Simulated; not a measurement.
**Charge state +1 of K_Mg in MgF2 (P4_2/mnm)**

Aim: the structure, spin and electronic states of K_Mg in MgF2 (P4_2/mnm) with charge +1. The model is a cell of 72 host atoms with 1 Mg taken out and 1 K put in.

Program: an electronic-structure code. Level of theory: plane-wave PAW DFT, PBEsol; relaxation and single points of a defect supercell at fixed charge in a uniform background. Results are calculated unless marked as measured.

### 1. Starting point

The cell holds 72 atoms: 23 Mg, 48 F and 1 K. Cell: a = 9.279 Å, b = 9.279 Å, c = 9.191 Å, α = 90.0°, β = 90.0°, γ = 90.0°. It derives from MgF2 (space group P4_2/mnm). Nearest the centre at fractional (0.500, 0.500, 0.667): K68 at 0.00 Å, F15 at 1.99 Å, F71 at 1.99 Å, F28 at 2.00 Å, F54 at 2.00 Å, F34 at 2.00 Å, F48 at 2.00 Å, Mg62 at 3.06 Å. The cell carries charge +1.

Coordinates:

```xyz
72
Lattice="9.2787 0.0000 0.0000 0.0000 9.2787 0.0000 0.0000 0.0000 9.1909" Properties=species:S:1:pos:R:3 pbc="T T T"
Mg    2.3197    2.3197    1.5318
Mg    0.0000    0.0000    0.0000
F     3.2315    3.2315    0.0000
F     3.7276    0.9118    1.5318
F     1.4079    1.4079    0.0000
F     0.9118    3.7276    1.5318
Mg    2.3197    2.3197    4.5955
Mg    0.0000    0.0000    3.0636
F     3.2315    3.2315    3.0636
F     3.7276    0.9118    4.5955
F     1.4079    1.4079    3.0636
F     0.9118    3.7276    4.5955
Mg    2.3197    2.3197    7.6591
Mg    0.0000    0.0000    6.1273
F     3.2315    3.2315    6.1273
F     3.7276    0.9118    7.6591
F     1.4079    1.4079    6.1273
F     0.9118    3.7276    7.6591
Mg    2.3197    6.9591    1.5318
Mg    0.0000    4.6394    0.0000
F     3.2315    7.8709    0.0000
F     3.7276    5.5512    1.5318
F     1.4079    6.0472    0.0000
F     0.9118    8.3669    1.5318
Mg    2.3197    6.9591    4.5955
Mg    0.0000    4.6394    3.0636
F     3.2315    7.8709    3.0636
F     3.7276    5.5512    4.5955
F     1.4079    6.0472    3.0636
F     0.9118    8.3669    4.5955
Mg    2.3197    6.9591    7.6591
Mg    0.0000    4.6394    6.1273
F     3.2315    7.8709    6.1273
F     3.7276    5.5512    7.6591
F     1.4079    6.0472    6.1273
F     0.9118    8.3669    7.6591
Mg    6.9591    2.3197    1.5318
Mg    4.6394    0.0000    0.0000
F     7.8709    3.2315    0.0000
F     8.3669    0.9118    1.5318
F     6.0472    1.4079    0.0000
F     5.5512    3.7276    1.5318
Mg    6.9591    2.3197    4.5955
Mg    4.6394    0.0000    3.0636
F     7.8709    3.2315    3.0636
F     8.3669    0.9118    4.5955
F     6.0472    1.4079    3.0636
F     5.5512    3.7276    4.5955
Mg    6.9591    2.3197    7.6591
Mg    4.6394    0.0000    6.1273
F     7.8709    3.2315    6.1273
F     8.3669    0.9118    7.6591
F     6.0472    1.4079    6.1273
F     5.5512    3.7276    7.6591
Mg    6.9591    6.9591    1.5318
Mg    4.6394    4.6394    0.0000
F     7.8709    7.8709    0.0000
F     8.3669    5.5512    1.5318
F     6.0472    6.0472    0.0000
F     5.5512    8.3669    1.5318
Mg    6.9591    6.9591    4.5955
Mg    4.6394    4.6394    3.0636
F     7.8709    7.8709    3.0636
F     8.3669    5.5512    4.5955
F     6.0472    6.0472    3.0636
F     5.5512    8.3669    4.5955
Mg    6.9591    6.9591    7.6591
K     4.6394    4.6394    6.1273
F     7.8709    7.8709    6.1273
F     8.3669    5.5512    7.6591
F     6.0472    6.0472    6.1273
F     5.5512    8.3669    7.6591
```

Known beforehand: the electronic dielectric constant, (2.03, 2.03, 2.06), and the static one, (5.73, 5.73, 4.84), from a response run on this crystal (DFPT, PBEsol) at that run's own cell.

The cell's shortest repeat is 9.2 Å.

The run is spin-polarised, with the moment locked to 2 μB.

### 2. Relaxing the atoms, PBEsol

Random displacements of about 0.05 Å break the site symmetry at the start, so that the relaxation can reach a distorted minimum if there is one. Forces are taken at one point at (¼, ¼, ¼). The cell holds 1 electron fewer than the neutral one, with a uniform background that keeps it neutral on the whole. The moment is locked at 2 μB to get this spin state; other moments, where tried, are runs of their own.

A first try with fixed occupations did not converge (165 cycles in all, 4.2 min). This run has a Fermi–Dirac width of 0.01 eV.

File qp1_M2.relax_smeared/input.yaml:

```yaml
crystal:
  lattice:
    - [4.63936861, 0.0, 0.0]
    - [0.0, 4.63936861, 0.0]
    - [0.0, 0.0, 3.06364118]
  atoms:
    - { symbol: Mg, position: [0.5, 0.5, 0.5] }
    - { symbol: Mg, position: [0.0, 0.0, 0.0] }
    - { symbol: F, position: [0.69653738, 0.69653738, 0.0] }
    - { symbol: F, position: [0.80346262, 0.19653738, 0.5] }
    - { symbol: F, position: [0.30346262, 0.30346262, 0.0] }
    - { symbol: F, position: [0.19653738, 0.80346262, 0.5] }
  supercell: [2, 2, 3]
  defects: [{ substitution: { at: 67, symbol: K } }]
total_charge: 1
basis:
  ecutwfc: 420
  xc_grid: 2
hamiltonian:
  xc: pbesol
  pseudopotentials: { kind: paw, paw: { folder: soft_1 }, xc_functional: pbe }
kpoints:
  mp_grid: { grid: [1, 1, 1], shift: [0.25, 0.25, 0.25] }
magnetization:
  spin_polarized: true
  initial_magnetization: 2
  spin_locking: { lock_magnetization: hard }
scf:
  occupations: { method: fermi_dirac, width: 0.01 }
  max_iter: 80
output:
  forces: true
  charged_corrections: { epsilon: [2.03, 2.03, 2.06], static_epsilon: [5.73, 5.73, 4.84] }
relax:
  f_tol: 0.02
  max_steps: 80
  random_displacement: { amplitude: 0.05, seed: 7311 }
checkpoint:
  write: "../qp1_M2.relax_smeared.run"
  compress: false
  write_wavefunctions: true
  write_every: 100000
```

The run is started by

```sh
> dft run input.yaml --threads 4 --pin off --max-ram 15073MiB --backend cpu --events-out ev --progress --plain --runs-dir out
```

Numbers of over 12 decimals in the logs are rounded to 6 here.

Output:

```text
[... repeated set-up lines and file paths are left out, and long positions are rounded to six places ...]
Engine: dft, x86_64-unknown-linux-gnu
Pseudopotentials: kind: paw
Pseudopotential: Mg, paw, valence charge 10, recommended cutoff 420 eV (normal), soft_1/Mg.paw
Pseudopotential: F, paw, valence charge 7, recommended cutoff 420 eV (normal), soft_1/F.paw
Pseudopotential: K, paw, valence charge 9, recommended cutoff 420 eV (normal), soft_1/K.paw
Functional definition: PBEsol
  exchange = pbesol_x
  correlation = pbesol_c
Crystal: 72 atoms, lattice volume = 791.292 Å³
Basis set: ecut = 420 eV, 15483 PW (Γ), exchange–correlation on 128×128×128 points (8 copies of the dense FFT grid, shifted against one another)
Bands: 360, of which v1, the nominal top of the filled ones, is band 287 counted from 1 (286 counted from 0)
Symmetry: 1 space group operations
k-points: 1
Non-local potential: Mg, projectors of the file, l = 0: 3, l = 1: 2, l = 2: 1
Non-local potential: F, projectors of the file, l = 0: 2, l = 1: 2, l = 2: 1
Non-local potential: K, projectors of the file, l = 0: 3, l = 1: 2, l = 2: 2
PAW form: soft (Blöchl's): semilocal exchange-correlation on the pseudo side does not see the compensation charge
PAW frozen core: Mg, regenerated for the run's functional, and the local potential with it (the file was generated under x = pbe(κ = 0.804, μ = 0.219515), c = pbe(β = 0.066725))
PAW frozen core: F, regenerated for the run's functional, and the local potential with it (the file was generated under x = pbe(κ = 0.804, μ = 0.219515), c = pbe(β = 0.066725))
PAW frozen core: K, regenerated for the run's functional, and the local potential with it (the file was generated under x = pbe(κ = 0.804, μ = 0.219515), c = pbe(β = 0.066725))
PAW one-centre angular grid: Mg, 110 points (default); XC on 64 Gauss nodes
PAW one-centre angular grid: F, 110 points (default); XC on 64 Gauss nodes
PAW one-centre angular grid: K, 110 points (default); XC on 64 Gauss nodes
Initial density: superposition of atomic densities (chi_scale 0.1, normalization cell, long waves kept (reshape's long-wave potential 0.05 eV rms))
Starting moments: Σ|m| = 2 μB on 72 of 72 sites
Initial wavefunctions: pseudopotential atomic-orbital guess
Functional: x = pbesol(κ = 0.804, μ = 0.123457), c = pbesol(β = 0.046)
SCF iter   1: F=—  HF=-84055.455044 eV  |F-HF|=—  |Δ(HF+E_count)|=         —  Δρ=6.35e-2 (↑5.69e-2 ↓6.35e-2)  dr2=8.66e1  dr2_m=4.16e-1  M=2.000 μB ∫|m|=2.075 μB  β_m=0.30  ethr=3.10e-3  ⟨swp⟩=6.0  Hψ=2801  notcnv=0  defer=65
preconditioner: auto → Resta (q_TF=auto, 2.586 Å⁻¹)  ε∞=3.1  [insulator: Δε(μ)=0.040 eV  Ē_g=18.138 eV  σ=0.010 eV  W_gap=0.76  n_scr=250 (ndim 8)  ℏωp=26.0 eV  f_vac=0.003  D(μ)=21.05/eV (n_scr^D=146)  ε∞_Penn≈3.1]
spin=Collinear: Resta preconditioning applied to the charge; magnetization (m = ρ↑ − ρ↓) channel mixes plain (no charge-response kernel on spin).
SCF iter   2: F=—  HF=-84035.975027 eV  |F-HF|=—  |Δ(HF+E_count)|=    1.95e1  Δρ=4.08e-2 (↑3.37e-2 ↓4.08e-2)  dr2=3.36e1  dr2_m=6.71e-1  M=2.000 μB ∫|m|=2.111 μB  β_m=0.47  ethr=3.10e-3  ⟨swp⟩=2.0  Hψ=1366  notcnv=0  defer=136
SCF iter   3: F=—  HF=-84029.284003 eV  |F-HF|=—  |Δ(HF+E_count)|=    6.69e0  Δρ=3.69e-2 (↑1.66e-2 ↓3.69e-2)  dr2=1.75e1  dr2_m=1.47e0  M=2.000 μB ∫|m|=2.247 μB  β_m=0.45  ethr=3.10e-3  ⟨swp⟩=3.0  Hψ=1274  notcnv=0  defer=136
SCF iter   4: F=—  HF=-84026.954011 eV  |F-HF|=—  |Δ(HF+E_count)|=    2.33e0  Δρ=2.31e-2 (↑8.26e-3 ↓2.31e-2)  dr2=5.69e0  dr2_m=7.54e-1  M=2.000 μB ∫|m|=2.169 μB  β_m=0.47  ethr=3.05e-3  ⟨swp⟩=2.0  Hψ=1225  notcnv=0  defer=136
SCF iter   5: F=—  HF=-84026.662170 eV  |F-HF|=—  |Δ(HF+E_count)|=   2.92e-1  Δρ=2.05e-2 (↑5.90e-3 ↓2.05e-2)  dr2=4.09e0  dr2_m=5.77e-1  M=2.000 μB ∫|m|=2.181 μB  β_m=0.41  ethr=9.92e-4  ⟨swp⟩=2.0  Hψ=1226  notcnv=0  defer=136
SCF iter   6: F=—  HF=-84026.075935 eV  |F-HF|=—  |Δ(HF+E_count)|=   5.86e-1  Δρ=5.80e-3 (↑3.00e-3 ↓5.80e-3)  dr2=3.67e-1  dr2_m=6.10e-2  M=2.000 μB ∫|m|=2.121 μB  β_m=0.46  ethr=7.13e-4  ⟨swp⟩=3.0  Hψ=793  notcnv=0  defer=136
SCF iter   7: F=—  HF=-84026.082644 eV  |F-HF|=—  |Δ(HF+E_count)|=   6.71e-3  Δρ=9.91e-3 (↑1.95e-3 ↓9.91e-3)  dr2=8.92e-1  dr2_m=1.49e-1  M=2.000 μB ∫|m|=2.123 μB  β_m=0.46  ethr=6.39e-5  ⟨swp⟩=2.5  Hψ=1057  notcnv=0  defer=136
SCF iter   8: F=—  HF=-84026.118238 eV  |F-HF|=—  |Δ(HF+E_count)|=   3.56e-2  Δρ=1.15e-2 (↑1.26e-3 ↓1.15e-2)  dr2=1.13e0  dr2_m=2.30e-1  M=2.000 μB ∫|m|=2.144 μB  β_m=0.35  ethr=6.39e-5  ⟨swp⟩=3.0  Hψ=990  notcnv=0  defer=136
SCF iter   9: F=—  HF=-84026.073740 eV  |F-HF|=—  |Δ(HF+E_count)|=   4.45e-2  Δρ=7.46e-3 (↑7.37e-4 ↓7.46e-3)  dr2=5.04e-1  dr2_m=9.82e-2  M=2.000 μB ∫|m|=2.130 μB  β_m=0.39  ethr=6.39e-5  ⟨swp⟩=2.0  Hψ=592  notcnv=0  defer=136
SCF iter  10: F=—  HF=-84026.068026 eV  |F-HF|=—  |Δ(HF+E_count)|=   5.71e-3  Δρ=8.51e-3 (↑5.13e-4 ↓8.51e-3)  dr2=5.55e-1  dr2_m=1.28e-1  M=2.000 μB ∫|m|=2.122 μB  β_m=0.33  ethr=6.39e-5  ⟨swp⟩=3.0  Hψ=596  notcnv=0  defer=136
SCF iter  11: F=—  HF=-84026.060958 eV  |F-HF|=—  |Δ(HF+E_count)|=   7.07e-3  Δρ=3.05e-3 (↑3.48e-4 ↓3.05e-3)  dr2=7.45e-2  dr2_m=1.63e-2  M=2.000 μB ∫|m|=2.112 μB  β_m=0.38  ethr=6.39e-5  ⟨swp⟩=1.5  Hψ=707  notcnv=0  defer=136
SCF iter  12: F=—  HF=-84026.061421 eV  |F-HF|=—  |Δ(HF+E_count)|=   4.63e-4  Δρ=1.18e-3 (↑2.13e-4 ↓1.18e-3)  dr2=1.14e-2  dr2_m=2.41e-3  M=2.000 μB ∫|m|=2.111 μB  β_m=0.37  ethr=1.30e-5  ⟨swp⟩=2.0  Hψ=592  notcnv=0  defer=136
SCF iter  13: F=—  HF=-84026.062073 eV  |F-HF|=—  |Δ(HF+E_count)|=   6.52e-4  Δρ=8.52e-4 (↑9.23e-5 ↓8.52e-4)  dr2=6.21e-3  dr2_m=1.28e-3  M=2.000 μB ∫|m|=2.111 μB  β_m=0.40  ethr=1.99e-6  ⟨swp⟩=1.0  Hψ=584  notcnv=0  defer=136
SCF iter  14: F=—  HF=-84026.063994 eV  |F-HF|=—  |Δ(HF+E_count)|=   1.92e-3  Δρ=4.12e-4 (↑5.22e-5 ↓4.12e-4)  dr2=1.30e-3  dr2_m=2.99e-4  M=2.000 μB ∫|m|=2.111 μB  β_m=0.36  ethr=1.08e-6  ⟨swp⟩=1.5  Hψ=653  notcnv=0  defer=136
SCF iter  15: F=—  HF=-84026.064045 eV  |F-HF|=—  |Δ(HF+E_count)|=   5.11e-5  Δρ=9.65e-5 (↑2.80e-5 ↓9.65e-5)  dr2=8.41e-5  dr2_m=1.65e-5  M=2.000 μB ∫|m|=2.111 μB  β_m=0.33  ethr=2.27e-7  ⟨swp⟩=1.0  Hψ=584  notcnv=0  defer=136
SCF iter  16: F=—  HF=-84026.064062 eV  |F-HF|=—  |Δ(HF+E_count)|=   1.62e-5  Δρ=1.09e-4 (↑1.75e-5 ↓1.09e-4)  dr2=1.05e-4  dr2_m=2.07e-5  M=2.000 μB ∫|m|=2.111 μB  β_m=0.33  ethr=1.47e-8  ⟨swp⟩=2.0  Hψ=766  notcnv=0  defer=136
SCF iter  17: F=—  HF=-84026.064067 eV  |F-HF|=—  |Δ(HF+E_count)|=   5.22e-6  Δρ=5.83e-5 (↑1.20e-5 ↓5.83e-5)  dr2=3.40e-5  dr2_m=6.24e-6  M=2.000 μB ∫|m|=2.111 μB  β_m=0.29  ethr=1.47e-8  ⟨swp⟩=1.0  Hψ=584  notcnv=0  defer=136
[...]
relax step  14: F+E_penalty+E_count = -84029.58036635 eV  Δ(F+E_penalty+E_count) = +6.683e-3 eV  max|allowed force component| = 1.190e-1 eV/Å  Δτ_max = 0.1952 Å  (26 SCF iters, dr2 threshold 1.03e-6 eV, rejected (line search))
relax step  15: F+E_penalty+E_count = -84029.59013314 eV  Δ(F+E_penalty+E_count) = -3.084e-3 eV  max|allowed force component| = 4.637e-2 eV/Å  Δτ_max = 0.0636 Å  (29 SCF iters, accepted)
relax step  16: F+E_penalty+E_count = -84029.59129616 eV  Δ(F+E_penalty+E_count) = -1.163e-3 eV  max|allowed force component| = 9.564e-3 eV/Å  Δτ_max = 0.0187 Å  (24 SCF iters, dr2 threshold 1.77e-6 eV, accepted)
iter 1 solved again at ethr=2.30e-11 eV; its pass at ethr=3.10e-3 eV (dr2=1.32e-7 eV) is discarded
SCF iter   1: F=—  HF=-84029.591296 eV  |F-HF|=—  |Δ(HF+E_count)|=         —  Δρ=2.32e-6 (↑9.95e-7 ↓2.32e-6)  dr2=1.32e-7  dr2_m=8.84e-9  M=2.000 μB ∫|m|=2.126 μB  β_m=0.30  ethr=2.30e-11  ⟨swp⟩=1.0  Hψ=1998  notcnv=0  defer=136
SCF iter   2: F=—  HF=-84029.591296 eV  |F-HF|=—  |Δ(HF+E_count)|=   2.66e-9  Δρ=5.20e-6 (↑8.41e-7 ↓5.20e-6)  dr2=3.10e-7  dr2_m=4.58e-8  M=2.000 μB ∫|m|=2.126 μB  β_m=0.24  ethr=2.30e-11  ⟨swp⟩=1.0  Hψ=584  notcnv=0  defer=136  recentre
SCF iter   3: F=—  HF=-84029.591296 eV  |F-HF|=—  |Δ(HF+E_count)|=   3.13e-9  Δρ=3.55e-6 (↑7.95e-7 ↓3.55e-6)  dr2=1.92e-7  dr2_m=2.15e-8  M=2.000 μB ∫|m|=2.126 μB  β_m=0.22  ethr=2.30e-11  ⟨swp⟩=1.0  Hψ=584  notcnv=0  defer=136
SCF iter   4: F=—  HF=-84029.591296 eV  |F-HF|=—  |Δ(HF+E_count)|=   4.54e-9  Δρ=5.46e-6 (↑4.59e-7 ↓5.46e-6)  dr2=2.74e-7  dr2_m=5.28e-8  M=2.000 μB ∫|m|=2.126 μB  β_m=0.16  ethr=2.30e-11  ⟨swp⟩=2.0  Hψ=586  notcnv=0  defer=136
SCF iter   5: F=—  HF=-84029.591296 eV  |F-HF|=—  |Δ(HF+E_count)|=   8.28e-9  Δρ=2.78e-6 (↑5.20e-7 ↓2.78e-6)  dr2=1.04e-7  dr2_m=1.29e-8  M=2.000 μB ∫|m|=2.126 μB  β_m=0.13  ethr=2.30e-11  ⟨swp⟩=1.0  Hψ=584  notcnv=0  defer=136
iter 6 did not close the SCF: its close was put off for a magnetic moment that had not settled (scf_convergence_deferred on its scf_iter line)
SCF iter   6: F=-84029.591296 eV  HF=-84029.591296 eV  |F-HF|=1.48e-8  |Δ(HF+E_count)|=   2.97e-9  Δρ=8.13e-7 (↑5.59e-7 ↓8.13e-7)  dr2=2.39e-8  dr2_m=1.08e-9  M=2.000 μB ∫|m|=2.126 μB  β_m=0.25  ethr=1.74e-11  ⟨swp⟩=2.0  Hψ=1248  notcnv=0
SCF iter   7: F=-84029.591296 eV  HF=-84029.591296 eV  |F-HF|=9.59e-9  |Δ(HF+E_count)|=   1.32e-9  Δρ=6.96e-7 (↑4.90e-7 ↓6.96e-7)  dr2=1.56e-8  dr2_m=6.40e-10  M=2.000 μB ∫|m|=2.126 μB  ethr=4.16e-12  ⟨swp⟩=1.0  Hψ=1312  notcnv=0
SCF 17 converged in 7 iterations: F = -84029.591296 eV  dr2 = 1.56e-8
relax step  17: F+E_penalty+E_count = -84029.59129623 eV  Δ(F+E_penalty+E_count) = -6.398e-8 eV  max|allowed force component| = 9.545e-3 eV/Å  Δτ_max = 0.0000 Å  (7 SCF iters, accepted)
NSCF: frozen V_eff on 1 k-points
the band table was solved once a step of the walk had ended and its energy, with any forces and stress, was formed, with the checks that follow a solve (2735 applications of the Hamiltonian). They found nothing against the state; [...]
SCF converged after 7 iterations
Stability checked in part: among states of this total moment the steps that led to this state did not find it unstable. No probe was made; neither looks for a lower state of another moment (fixed_total_moment; see scf.lower_state_search)
Magnetization: 2.0000 μB (288.0000 up, 286.0000 down)
Absolute magnetization: 2.1267 μB (∫|ρ↑−ρ↓|, with the PAW one-centre terms)
Spin contamination: 0.0010 ħ² per cell (⟨S²⟩ above its minimum at these occupations)
Per-site moments (μB) at R_I (Å): [(-0.000277937, 0.819769), (-0.000117836, 0.813253), (0.034352, 0.823049), [... 69 left out ...]
Free energy (F): -84029.591296 eV
Harris-Foulkes:  -84029.591296 eV  (|F-HF|=9.59e-9)
Internal energy: -84029.573436 eV  (E = F + TS)
E sigma→0 (E₀):  -84029.582366 eV
Entropy (-TS):   -0.017860 eV (-0.248 meV/atom)
Fermi energy:    2.077535 (↑ 5.969836, ↓ 2.077497) eV
--- Per-component energies (eV) ---
  E_band       = -9594.788715
  E_kinetic    = 11423.881336
  E_local      = -65574.956855  (includes V_loc(G=0)·N_el)
  E_nonlocal   = 8707.594140
  E_hartree    = 23011.216577
  E_xc         = -4406.608094
  E_vxc        = -5683.002757  (∫ρ·V_xc dr)
  E_paw        = -16941.648481  (= ΣΔE_a)
  E_vpaw       = -4490.768223  (= ΣTr[D̂ρ^β])
  E_aug_tail   = 0.028861  (compensation charges beyond the density's cutoff)
  E_ewald      = -40252.579886
  E_core_change = 3.498966  (= ΣΔE_core)
  E_smearing   = -0.017860  (= −TS)
  E_closure    = -0.000000  (closes the sum)
  E_deformation_potential = 13.028610  (in the stress; not in F)
  Σ components = -84029.591296   (vs F -84029.591296, Δ=0.00e0)
--- Forces (eV/Å), atoms counted from 1 ---
  atom   1  Mg    -0.00172834     0.00389150    -0.00086174
  atom   2  Mg    -0.00078132     0.00165529     0.00290649
  [... 12 atoms left out ...]
  atom  15  F     -0.00123280    -0.00357859    -0.00146920
  [... 12 atoms left out ...]
  atom  28  F      0.00135416     0.00052176     0.00775726
  [... 5 atoms left out ...]
  atom  34  F      0.00275697    -0.00154305    -0.00954525
  atom  35  F      0.00164417     0.00323163    -0.00052619
  [... 12 atoms left out ...]
  atom  48  F      0.00021447    -0.00014836     0.00134819
  [... 5 atoms left out ...]
  atom  54  F      0.00102199    -0.00013688    -0.00109743
  [... 1 atom left out ...]
  atom  56  Mg    -0.00158997    -0.00334956    -0.00629057
  [... 5 atoms left out ...]
  atom  62  Mg     0.00344558     0.00012900     0.00713747
  [... 5 atoms left out ...]
  atom  68  K     -0.00266481     0.00586747     0.00074618
  [... 2 atoms left out ...]
  atom  71  F      0.00136026     0.00258658     0.00177751
  [... 1 atom left out ...]
  max |Σ_I F_I| component: 3.38e-5 eV/Å
--- Charged-cell corrections in eV (Makov–Payne, q = +1.000 e, ε = [5.730, 5.730, 4.840]) ---
  F (periodic)     = -84029.591296  (uncorrected; the corrections below are reported, never added to it)
  E_corr1          = +0.406973  (monopole, q²α_M/2ε̄L, of the cell on which ε is isotropic)
  F Makov-Payne    = -84029.184324  (F + E_corr1; no measured alignment; for a localised charge, not one spread in a band: unchecked)
  no potential alignment in this run, which stands beside a crystal: run the host's input off dft write-host-input, and read the two finished runs by dft place-levels (neither reads a slab, a wire or a sheet, whose cell leaves a vacuum)
--- Band table (eV) ---
  k-point 0 ↑: bands = ["-68.2064", "-68.2053", "-68.1597", "-68.1551", [... 352 left out ...] "17.9186", "17.9641", "17.9815", "18.0265"]
  k-point 0 ↓: bands = ["-68.2066", "-68.2055", "-68.1602", "-68.1557", [... 352 left out ...] "17.9334", "17.9754", "17.9966", "18.0428"]
--- Relaxed structure (17 steps of the walk, 14 accepted, 0 SCFs on fresh bases) ---
  F+E_penalty+E_count = -84029.59129623 eV   max|allowed force component| = 9.545e-3 eV/Å
  atoms:
    - { symbol: Mg, position: [0.251790, 0.249061, 0.166202] }
    - { symbol: Mg, position: [-0.001393, 0.001512, 0.001563] }
    [... 12 atoms left out ...]
    - { symbol: F, position: [0.341946, 0.316207, 0.666465] }
    [... 12 atoms left out ...]
    - { symbol: F, position: [0.381623, 0.614392, 0.450374] }
    [... 5 atoms left out ...]
    - { symbol: F, position: [0.385755, 0.618586, 0.882882] }
    - { symbol: F, position: [0.157827, 0.649447, 0.666851] }
    [... 12 atoms left out ...]
    - { symbol: F, position: [0.604923, 0.392355, 0.474338] }
    [... 5 atoms left out ...]
    - { symbol: F, position: [0.607816, 0.395261, 0.858860] }
    [... 1 atom left out ...]
    - { symbol: Mg, position: [0.502606, 0.498027, 0.006711] }
    [... 5 atoms left out ...]
    - { symbol: Mg, position: [0.502205, 0.497645, 0.326494] }
    [... 5 atoms left out ...]
    - { symbol: K, position: [0.477623, 0.522590, 0.666614] }
    [... 2 atoms left out ...]
    - { symbol: F, position: [0.684166, 0.658126, 0.666736] }
    [... 1 atom left out ...]
```

Elapsed: 15 min, on 4 threads of AMD EPYC 7R13 (Zen 3), shared host; peak memory 3.2 GiB; 58 min of CPU time.

The steps of the relaxation:

| step | energy less that of the first step (eV) | largest force component (eV/Å) |
| --- | --- | --- |
| 1 | 0.0000 | 3.0886 |
| 2 | -2.0845 | 1.7481 |
| 3 | -3.2906 | 0.6515 |
| 4 | -3.4968 | 0.1492 |
| 5 | -3.4095 | 0.1800 |
| 6 | -3.5130 | 0.0276 |
| 7 | -3.5127 | 0.0450 |
| 8 | -3.5145 | 0.0112 |
| 9 | -3.5148 | 0.0105 |
| 10 | -3.5151 | 0.0126 |
| 11 | -3.5153 | 0.0432 |
| 12 | -3.5169 | 0.0272 |
| 13 | -3.5230 | 0.0510 |
| 14 | -3.5163 | 0.1190 |
| 15 | -3.5261 | 0.0464 |
| 16 | -3.5272 | 0.0096 |
| 17 | -3.5272 | 0.0095 |

Relaxation steps 5, 7, 14 were tried and not accepted.

The atoms that moved most (Å, from the sites as typed, ahead of the random displacement, the mean shift of all atoms taken out):

| atom | dx | dy | dz | length |
| --- | --- | --- | --- | --- |
| F34 | -0.148 | 0.186 | 0.456 | 0.514 |
| F28 | -0.186 | 0.147 | -0.456 | 0.514 |
| F71 | 0.301 | 0.057 | 0.001 | 0.307 |
| F15 | -0.058 | -0.300 | -0.001 | 0.305 |
| K68 | -0.207 | 0.207 | 0.000 | 0.293 |
| F48 | 0.062 | -0.089 | -0.235 | 0.259 |
| F54 | 0.089 | -0.062 | 0.235 | 0.259 |
| F29 | -0.100 | 0.070 | -0.033 | 0.126 |

The largest force component ends at 0.0095 eV/Å, within the tolerance of 0.02 eV/Å. The energy fell by 3.53 eV, counted from the randomly displaced start.

Neighbours of K68 at the end:

| atom | distance (Å) |
| --- | --- |
| F15 | 2.292 |
| F71 | 2.292 |
| F28 | 2.339 |
| F34 | 2.339 |
| F54 | 2.445 |
| F48 | 2.445 |
| Mg56 | 3.143 |
| Mg62 | 3.143 |
| F35 | 3.192 |
| F33 | 3.193 |

(Part 1 of 2 ends here.)

[Logs are printed without paths, hosts, clocks, repeated set-up lines and the standing remarks that a program may print on its own settings, such as how far it seeks lower states.]

[Hosts, paths, dates, database ids (printed as entryN), source tags and the programs' standing remarks are cut or masked in the printed files.]

[A defect's name tells the site on which it was built; relaxed atoms can leave that site.]

[For some hosts the program warned that the k-mesh of the response run may be too coarse for force constants and the static dielectric constant; such warnings are not shown here.]
